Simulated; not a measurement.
# LiMnO2: parallel and opposed starts

Wanted: the moments of LiMnO2 and the energy of each order that was tried.

Main program and level: unnamed code; PBEsol with U = 4 eV on Mn d; plane-wave spin-polarised DFT, collinear, PAW, self-consistent single point; PAW set soft_1.

**1. Set-up**

It takes space group C2/m (No. 12, monoclinic). The conventional cell has a = 5.441 Å, b = 2.810 Å, c = 5.358 Å, α = 90.00°, β = 116.23°, γ = 90.00°. Nearest to Li lie 6 O at 2.09 to 2.26 Å. Nearest to Mn lie 6 O at 1.92 to 2.33 Å. O has 3 Mn at 1.92 to 2.33 Å and 3 Li at 2.09 to 2.26 Å nearest. Farther neighbours and most contacts between anions are not listed.

As a file:

```cif
data_structure
_symmetry_space_group_name_H-M 'C2/m'
_symmetry_Int_Tables_number 12
_cell_length_a 5.4407
_cell_length_b 2.8099
_cell_length_c 5.3578
_cell_angle_alpha 90.000
_cell_angle_beta 116.226
_cell_angle_gamma 90.000
_cell_volume 73.48
loop_
_atom_site_label
_atom_site_type_symbol
_atom_site_symmetry_multiplicity
_atom_site_Wyckoff_symbol
_atom_site_fract_x
_atom_site_fract_y
_atom_site_fract_z
_atom_site_occupancy
Li1 Li 2 d 0.00000 0.50000 0.50000 1
Mn1 Mn 2 a 0.00000 0.00000 0.00000 1
O1 O 4 i 0.72637 0.00000 0.23377 1
```

**2. Start 1: ferro +**

A self-consistent run from these starting moments shows which magnetic state they lead to.

All moments start parallel, the simplest order.

Contents of input.yaml:

```yaml
crystal:
  lattice:
    - [2.7203706519, -1.404937245, 0.0]
    - [2.7203706519, 1.404937245, 0.0]
    - [-2.3676886048, 0.0, 4.8062556516]
  atoms:
    - { symbol: Li, position: [0.5, 0.5, 0.5] }
    - { symbol: Mn, position: [0.0, 0.0, 0.0], spin: 4.5 }
    - { symbol: O, position: [0.72637246, 0.72637246, 0.23376538] }
    - { symbol: O, position: [0.27362754, 0.27362754, 0.76623462] }
magnetization:
  spin_polarized: true
kpoints:
  mp_grid: { grid: [12, 12, 6] }
hamiltonian:
  xc: pbesol
  hubbard: { sites: [{ species: Mn, l: d, u_eff: 4.0 }] }
  pseudopotentials: { kind: paw, paw: { folder: soft_1 }, xc_functional: pbe }
scf:
  occupations: { method: fermi_dirac, width: 0.05 }
checkpoint:
  write: ground.run
  compress: false
  write_wavefunctions: false
  write_every: 100000
output:
  write_density: true
  write_potential: true
  elf: true
  volumetric_format: npy
```

Launch:

```bash
$ dft run input.yaml --threads 4 --pin off --max-ram 8192MiB --backend cpu --events-out ev --progress --plain --runs-dir out
```

Numbers of over 12 decimals in the logs are rounded to 6 here.

The log of the run:

```text
Li: projections on atomic orbitals take those of the free atom 1s2 2s1, of charge +0.00 (hamiltonian.pseudopotentials.projection_atoms); the dataset's partial waves leave at most 9.1e-11 of an orbital's norm unspanned inside its sphere
Mn: projections on atomic orbitals take those of the free atom [Ne] 3s2 3p6 3d5 4s2, of charge +0.00 (hamiltonian.pseudopotentials.projection_atoms); the dataset's partial waves leave at most 9.1e-7 of an orbital's norm unspanned inside its sphere
O: projections on atomic orbitals take those of the free atom [He] 2s2 2p4, of charge +0.00 (hamiltonian.pseudopotentials.projection_atoms); the dataset's partial waves leave at most 1.9e-8 of an orbital's norm unspanned inside its sphere
Engine: dft, aarch64-unknown-linux-gnu
Pseudopotentials: kind: paw
Pseudopotential: Li, paw, valence charge 3, recommended cutoff 420 eV (normal), soft_1/Li.paw
Pseudopotential: Mn, paw, valence charge 15, recommended cutoff 420 eV (normal), soft_1/Mn.paw
Pseudopotential: O, paw, valence charge 6, recommended cutoff 420 eV (normal), soft_1/O.paw
Functional definition: PBEsol
  exchange = pbesol_x
  correlation = pbesol_c
Crystal: 4 atoms, lattice volume = 36.739 Å³
Basis set: ecut = 420 eV, 715 PW (Γ)
Bands: 22, of which v1, the nominal top of the filled ones, is band 15 counted from 1 (14 counted from 0)
Symmetry: 4 space group operations
Space group: C2/m (ITA 12), of the structure as read, at distance tolerance 3.3e-5 Å
Magnetic group: BNS 12.58 (UNI 65), of the structure as read, at distance tolerance 3.3e-5 Å
k-points: 242 of 864
Non-local potential: Li, projectors of the file, l = 0: 3, l = 1: 2, l = 2: 1
Non-local potential: Mn, projectors of the file, l = 0: 3, l = 1: 2, l = 2: 3, l = 3: 1
Non-local potential: O, projectors of the file, l = 0: 2, l = 1: 2, l = 2: 1
PAW form: soft (Blöchl's): semilocal exchange-correlation on the pseudo side does not see the compensation charge
PAW frozen core: Mn, regenerated for the run's functional, and the local potential with it (the file was generated under x = pbe(κ = 0.804, μ = 0.219515), c = pbe(β = 0.066725))
PAW frozen core: O, regenerated for the run's functional, and the local potential with it (the file was generated under x = pbe(κ = 0.804, μ = 0.219515), c = pbe(β = 0.066725))
PAW one-centre angular grid: Li, 110 points (default); XC on 64 Gauss nodes
PAW one-centre angular grid: Mn, 590 points (default); XC on 64 Gauss nodes
PAW one-centre angular grid: O, 110 points (default); XC on 64 Gauss nodes
Initial density: superposition of atomic densities (chi_scale 0.1, normalization cell, long waves kept (reshape's long-wave potential 0.13 eV rms))
Starting moments: Σ|m| = 4.5 μB on 1 of 4 sites
Initial wavefunctions: pseudopotential atomic-orbital guess
Functional: x = pbesol(κ = 0.804, μ = 0.123457), c = pbesol(β = 0.046)
SCF iter   1: F=—  HF=-5195.387619 eV  |F-HF|=—  |Δ(HF+E_count)|=         —  Δρ=1.21e-1 (↑9.39e-2 ↓1.21e-1)  dr2=1.53e1  dr2_m=1.90e-1  M=4.000 μB ∫|m|=4.177 μB  β_m=0.30  ethr=3.10e-3  ⟨swp⟩=5.6  Hψ=41896  notcnv=0
preconditioner: auto → Kerker (q_TF=auto, 2.638 Å⁻¹)  [metal: Δε(μ)=0.012 eV  Ē_g=13.668 eV  σ=0.050 eV  W_gap=0.06  n_scr=16 (ndim 8)  ℏωp=27.4 eV  f_vac=0.000  D(μ)=0.98/eV (n_scr^D=2)]
spin=Collinear: Kerker preconditioning applied to the charge; magnetization (m = ρ↑ − ρ↓) channel mixes plain (no charge-response kernel on spin).
SCF iter   2: F=—  HF=-5193.474316 eV  |F-HF|=—  |Δ(HF+E_count)|=    1.91e0  Δρ=3.29e-2 (↑3.15e-2 ↓3.29e-2)  dr2=9.08e-1  dr2_m=1.49e-1  M=4.000 μB ∫|m|=4.328 μB  β_m=1.00  ethr=3.10e-3  ⟨swp⟩=2.9  Hψ=25641  notcnv=0  defer=645
preconditioner: auto → none  [insulator: Δε(μ)=0.138 eV  Ē_g=14.075 eV  σ=0.050 eV  W_gap=0.58  n_scr=16 (ndim 8)  ℏωp=27.4 eV  f_vac=0.000  D(μ)=0.05/eV (n_scr^D=0)  ε∞_Penn≈4.8]
SCF iter   3: F=—  HF=-5193.670693 eV  |F-HF|=—  |Δ(HF+E_count)|=   1.96e-1  Δρ=1.59e-2 (↑1.59e-2 ↓1.02e-2)  dr2=1.32e-1  dr2_m=8.18e-3  M=4.000 μB ∫|m|=4.316 μB  β_m=1.00  ethr=3.03e-3  ⟨swp⟩=2.3  Hψ=15679  notcnv=0  defer=645
SCF iter   4: F=—  HF=-5193.786514 eV  |F-HF|=—  |Δ(HF+E_count)|=   1.16e-1  Δρ=8.44e-3 (↑8.44e-3 ↓4.88e-3)  dr2=1.85e-2  dr2_m=2.79e-3  M=4.000 μB ∫|m|=4.287 μB  β_m=0.30  ethr=4.41e-4  ⟨swp⟩=2.2  Hψ=16871  notcnv=0  defer=647
SCF iter   5: F=—  HF=-5193.883175 eV  |F-HF|=—  |Δ(HF+E_count)|=   9.67e-2  Δρ=3.62e-3 (↑3.62e-3 ↓2.12e-3)  dr2=2.24e-3  dr2_m=2.44e-3  M=4.000 μB ∫|m|=4.264 μB  β_m=0.30  ethr=6.18e-5  ⟨swp⟩=2.3  Hψ=20519  notcnv=0  defer=660
SCF iter   6: F=—  HF=-5193.919440 eV  |F-HF|=—  |Δ(HF+E_count)|=   3.63e-2  Δρ=5.58e-3 (↑5.58e-3 ↓1.84e-3)  dr2=6.80e-3  dr2_m=4.32e-3  M=4.000 μB ∫|m|=4.238 μB  β_m=0.30  ethr=7.48e-6  ⟨swp⟩=2.0  Hψ=15092  notcnv=0  defer=660
SCF iter   7: F=—  HF=-5193.940292 eV  |F-HF|=—  |Δ(HF+E_count)|=   2.09e-2  Δρ=5.63e-3 (↑1.07e-3 ↓5.63e-3)  dr2=1.12e-2  dr2_m=2.64e-3  M=4.000 μB ∫|m|=4.222 μB  β_m=0.30  ethr=7.48e-6  ⟨swp⟩=2.1  Hψ=19357  notcnv=0  defer=667
SCF iter   8: F=—  HF=-5193.953377 eV  |F-HF|=—  |Δ(HF+E_count)|=   1.31e-2  Δρ=3.93e-3 (↑3.93e-3 ↓2.95e-3)  dr2=3.42e-4  dr2_m=3.96e-3  M=4.000 μB ∫|m|=4.203 μB  β_m=0.30  ethr=7.48e-6  ⟨swp⟩=2.2  Hψ=18735  notcnv=0  defer=679
SCF iter   9: F=—  HF=-5193.962419 eV  |F-HF|=—  |Δ(HF+E_count)|=   9.04e-3  Δρ=3.73e-3 (↑3.73e-3 ↓2.78e-3)  dr2=3.11e-4  dr2_m=3.56e-3  M=4.000 μB ∫|m|=4.189 μB  β_m=0.30  ethr=1.14e-6  ⟨swp⟩=2.1  Hψ=16755  notcnv=0  defer=680
SCF iter  10: F=—  HF=-5193.968141 eV  |F-HF|=—  |Δ(HF+E_count)|=   5.72e-3  Δρ=3.30e-3 (↑3.30e-3 ↓2.67e-3)  dr2=1.30e-4  dr2_m=2.99e-3  M=4.000 μB ∫|m|=4.178 μB  β_m=0.30  ethr=1.04e-6  ⟨swp⟩=2.2  Hψ=16720  notcnv=0  defer=680
[...]
spin-set hold released at iteration 15 (site moments' squared step at or under half its running peak, from the soft ceiling on): the magnetisation degrees of freedom join the quasi-Newton model from the next iteration; the mixer history was flushed
[...]
SCF iter  17: F=—  HF=-5193.979877 eV  |F-HF|=—  |Δ(HF+E_count)|=   1.71e-3  Δρ=2.41e-3 (↑2.41e-3 ↓9.70e-4)  dr2=3.97e-3  dr2_m=2.05e-4  M=4.000 μB ∫|m|=4.128 μB  β_m=0.19  ethr=2.66e-8  ⟨swp⟩=3.1  Hψ=22592  notcnv=0  defer=678  recentre
SCF iter  18: F=—  HF=-5193.978892 eV  |F-HF|=—  |Δ(HF+E_count)|=   9.85e-4  Δρ=8.91e-4 (↑7.90e-4 ↓8.91e-4)  dr2=9.99e-6  dr2_m=2.36e-4  M=4.000 μB ∫|m|=4.133 μB  β_m=0.49  ethr=2.66e-8  ⟨swp⟩=3.0  Hψ=22744  notcnv=0  defer=677
SCF iter  19: F=—  HF=-5193.979243 eV  |F-HF|=—  |Δ(HF+E_count)|=   3.51e-4  Δρ=5.12e-5 (↑4.39e-5 ↓5.12e-5)  dr2=7.95e-7  dr2_m=6.05e-7  M=4.000 μB ∫|m|=4.123 μB  β_m=0.68  ethr=2.66e-8  ⟨swp⟩=2.4  Hψ=18153  notcnv=0  defer=678
iter 20 met the thresholds in force, and the SCF goes on: an eigenvalue changes by 0.64 meV, over its tolerance of 0.50 meV (output.eigenvalues, Limitations)
SCF iter  20: F=-5193.979244 eV  HF=-5193.979244 eV  |F-HF|=3.35e-8  |Δ(HF+E_count)|=   1.04e-6  Δρ=1.83e-5 (↑8.61e-6 ↓1.83e-5)  dr2=6.50e-8  dr2_m=4.81e-8  M=4.000 μB ∫|m|=4.123 μB  β_m=0.76  ethr=3.33e-10  ⟨swp⟩=4.6  Hψ=38951  notcnv=0
iter 21 met the thresholds in force, and the SCF goes on: an eigenvalue changes by 0.82 meV, over its tolerance of 0.50 meV (output.eigenvalues, Limitations)
SCF iter  21: F=-5193.979244 eV  HF=-5193.979244 eV  |F-HF|=3.19e-8  |Δ(HF+E_count)|=   2.06e-8  Δρ=1.02e-5 (↑1.02e-5 ↓1.65e-6)  dr2=3.76e-8  dr2_m=6.84e-9  M=4.000 μB ∫|m|=4.123 μB  β_m=1.00  ethr=2.17e-10  ⟨swp⟩=1.0  Hψ=27568  notcnv=0
Mixer restart at iter 21: flushing history
SCF iter  22: F=-5193.979244 eV  HF=-5193.979244 eV  |F-HF|=1.02e-7  |Δ(HF+E_count)|=   2.41e-8  Δρ=1.06e-5 (↑1.06e-5 ↓7.63e-6)  dr2=1.05e-7  dr2_m=2.29e-9  M=4.000 μB ∫|m|=4.123 μB  β_m=1.00  ethr=1.25e-10  ⟨swp⟩=2.0  Hψ=17099  notcnv=0  κ⁻¹=1.0e0(r=1)
SCF iter  23: F=-5193.979244 eV  HF=-5193.979244 eV  |F-HF|=2.72e-8  |Δ(HF+E_count)|=   2.90e-8  Δρ=4.86e-6 (↑4.56e-6 ↓4.86e-6)  dr2=2.91e-8  dr2_m=4.46e-10  M=4.000 μB ∫|m|=4.123 μB  ethr=1.25e-10  ⟨swp⟩=1.0  Hψ=29683  notcnv=0
SCF 1 converged in 23 iterations: F = -5193.979244 eV  dr2 = 2.91e-8
  greatest PAW one-centre occupation: 1.001 electrons in one spin orbital (limit 2), on the Mn atom at site 1 (counted from 0), in its partial waves of l = 1
SCF converged after 23 iterations
an eigenvalue changed by more than its tolerance at an iteration that met the thresholds in force, so the SCF went on 2 times, its first undamped step at iteration 21: the last check found none over its tolerance
Magnetization: 4.0000 μB (17.0000 up, 13.0000 down)
Absolute magnetization: 4.1341 μB (∫|ρ↑−ρ↓|, with the PAW one-centre terms)
Spin contamination: 0.0561 ħ² per cell (⟨S²⟩ above its minimum at these occupations)
Per-site moments (μB) at R_I (Å): [(-0.000211906, 0.860140), (3.309473, 0.793038), (0.035526, 0.793038), (0.035526, 0.793038)]
Free energy (F): -5193.979244 eV
Harris-Foulkes:  -5193.979244 eV  (|F-HF|=2.72e-8)
Internal energy: -5193.979244 eV  (E = F + TS)
E sigma→0 (E₀):  -5193.979244 eV
Entropy (-TS):   -0.000000 eV (-0.000 meV/atom)
Fermi energy:    9.786636 eV
--- Per-component energies (eV) ---
  E_band       = -391.912908
  E_kinetic    = 667.890560
  E_local      = -3430.552699  (includes V_loc(G=0)·N_el)
  E_nonlocal   = 543.507638
  E_hartree    = 1306.041877
  E_xc         = -258.697503
  E_vxc        = -332.180864  (∫ρ·V_xc dr)
  E_hubbard    = 1.601007  (on-site DFT+U / exact-exchange correction)
  E_vhub       = -7.010891  (the Hubbard potential's part of the band-sum identity)
  E_paw        = -1631.556859  (= ΣΔE_a)
  E_vpaw       = -445.646800  (= ΣTr[D̂ρ^β])
  E_aug_tail   = 0.001898  (compensation charges beyond the density's cutoff)
  E_ewald      = -2392.455389
  E_core_change = 0.240226  (= ΣΔE_core)
  E_smearing   = -0.000000  (= −TS)
  E_closure    = 0.000000  (closes the sum)
  Σ components = -5193.979244   (vs F -5193.979244, Δ=0.00e0)
--- Band table (eV; the first three rows and the last of 484) ---
  k-point 0 ↑: bands = [... 11 lower, 4.8671, 6.6463, 7.4202, 7.4589, 7.5347, 8.9998, 11.4052, 13.8275, ... 3 higher]
  k-point 1 ↑: bands = [... 11 lower, 4.8707, 6.5080, 7.3474, 7.4057, 7.4680, 9.0401, 11.4065, 14.0926, ... 3 higher]
  k-point 2 ↑: bands = [... 11 lower, 4.8784, 6.1285, 7.1553, 7.3761, 7.4018, 9.1070, 11.4095, 14.6527, ... 3 higher]
  k-point 241 ↓: bands = [... 11 lower, 6.5705, 6.9362, 11.8435, 13.0300, 13.3428, 13.6904, 13.7503, 18.2240, ... 3 higher]
Occupation matrices written to <dir>
```

Wall time 17 s (4 threads of Arm Neoverse V1, shared host); peak memory 0.62 GiB; 62 s of CPU time.

Site moment by atom:

| atom | site moment (μB) |
| --- | --- |
| Li1 | 0.00 |
| Mn2 | 3.31 |
| O3 | 0.04 |
| O4 | 0.04 |

The run ends ferromagnetic, with moments up to 3.31 μB.

Spin density in the ac plane of the conventional cell at fractional y = 0.500, with atoms of Li and Mn and O within 0.2 Å of it.

Ten even steps from '0' (-0.1 e/Å³) to '9' (6.5 e/Å³), each cell a mean:
```
000001474000000
000000110000000
000000000000000
000000000000000
000000000000000
000000000000000
000000000000000
000000000000000
000000000000000
000000000000000
000000000000000
000000000000000
000000033100000
000000397200000
```
Columns run along a (5.4 Å), rows up along c (5.4 Å), edges of the conventional cell, whose origin can differ from the input's. Atoms in or near the plane, at fractional coordinates: Li at (0.00, 0.50), Mn at (0.50, 0.00), O at (0.23, 0.23), O at (0.77, 0.77).

Valence density in the ac plane of the conventional cell at fractional y = 0.500, with atoms of Li and Mn and O within 0.2 Å of it. It is the smooth field of the valence electrons, not physical close to the nuclei.

Values in e/Å³, 14 rows by 15 columns, each cell a mean:
```
 0  0  0  0  0  2 11 19  9  1  0  0  1  1  0
 0  0  0  0  0  1  4  4  1  0  1  2  3  2  1
 0  0  0  0  0  0  1  0  0  0  2  6  6  2  1
 0  0  0  0  0  0  0  0  0  1  4  7  5  1  0
 0  0  0  0  0  0  0  0  0  1  2  3  1  0  0
 2  1  0  0  0  0  0  0  0  0  1  1  0  0  0
 7  2  0  0  0  0  0  0  0  0  0  0  0  0  4
 4  1  0  0  0  0  0  0  0  0  0  0  0  1  4
 0  0  0  1  1  1  0  0  0  0  0  0  0  0  1
 0  0  2  4  4  2  0  0  0  0  0  0  0  0  0
 0  1  4  8  5  1  0  0  0  0  0  0  0  0  0
 0  1  4  5  2  1  0  1  1  1  0  0  0  0  0
 0  1  1  1  1  0  2  7  9  4  1  0  0  0  0
 0  0  0  0  0  1  8 23 18  4  1  0  0  0  0
```
Columns run along a (5.4 Å), rows up along c (5.4 Å), edges of the conventional cell, whose origin can differ from the input's. Atoms in or near the plane, at fractional coordinates: Li at (0.00, 0.50), Mn at (0.50, 0.00), O at (0.23, 0.23), O at (0.77, 0.77).

ELF in the ac plane of the conventional cell at fractional y = 0.500, with atoms of Li and Mn and O within 0.2 Å of it. It is the smooth field of the valence electrons, not physical close to the nuclei.

Values, 14 rows by 15 columns, each cell a mean:
```
0.15 0.11 0.11 0.10 0.13 0.36 0.62 0.70 0.56 0.30 0.19 0.42 0.57 0.53 0.33
0.21 0.07 0.06 0.08 0.12 0.28 0.46 0.45 0.29 0.22 0.51 0.73 0.74 0.74 0.56
0.21 0.06 0.05 0.08 0.09 0.13 0.19 0.17 0.17 0.50 0.76 0.59 0.55 0.75 0.61
0.11 0.03 0.05 0.07 0.08 0.08 0.08 0.10 0.36 0.74 0.76 0.54 0.66 0.76 0.50
0.04 0.03 0.03 0.05 0.06 0.05 0.05 0.12 0.49 0.78 0.82 0.80 0.79 0.60 0.20
0.47 0.29 0.04 0.03 0.03 0.03 0.03 0.09 0.39 0.68 0.76 0.73 0.53 0.20 0.17
0.94 0.54 0.05 0.05 0.12 0.14 0.09 0.06 0.15 0.32 0.38 0.27 0.11 0.15 0.71
0.70 0.20 0.16 0.41 0.57 0.57 0.37 0.12 0.05 0.05 0.05 0.03 0.02 0.22 0.80
0.11 0.20 0.58 0.78 0.82 0.80 0.62 0.23 0.05 0.04 0.04 0.04 0.03 0.06 0.18
0.17 0.57 0.78 0.73 0.75 0.82 0.64 0.22 0.07 0.06 0.07 0.07 0.05 0.03 0.03
0.38 0.73 0.68 0.44 0.65 0.77 0.44 0.14 0.10 0.10 0.09 0.08 0.07 0.04 0.08
0.44 0.73 0.70 0.65 0.75 0.52 0.20 0.23 0.31 0.25 0.13 0.09 0.06 0.05 0.12
0.33 0.61 0.72 0.69 0.48 0.23 0.31 0.53 0.59 0.45 0.20 0.09 0.07 0.08 0.12
0.17 0.31 0.40 0.32 0.17 0.27 0.54 0.74 0.70 0.47 0.19 0.12 0.18 0.19 0.14
```
Columns run along a (5.4 Å), rows up along c (5.4 Å), edges of the conventional cell, whose origin can differ from the input's. Atoms in or near the plane, at fractional coordinates: Li at (0.00, 0.50), Mn at (0.50, 0.00), O at (0.23, 0.23), O at (0.77, 0.77).

(Part 1 of 2 ends here.)

[Logs and program files are shortened in this print: banners, set-up blocks, solver, clock and traceback lines can be left out without a mark of their own.]

[Logs are printed without paths, hosts, clocks, repeated set-up lines and the standing remarks that a program may print on its own settings, such as how far it seeks lower states.]

[Hosts, paths, dates, database ids (printed as entryN), source tags and the programs' standing remarks are cut or masked in the printed files.]

[Where a cell is said to come from a database of computed structures, the database is the Materials Project.]
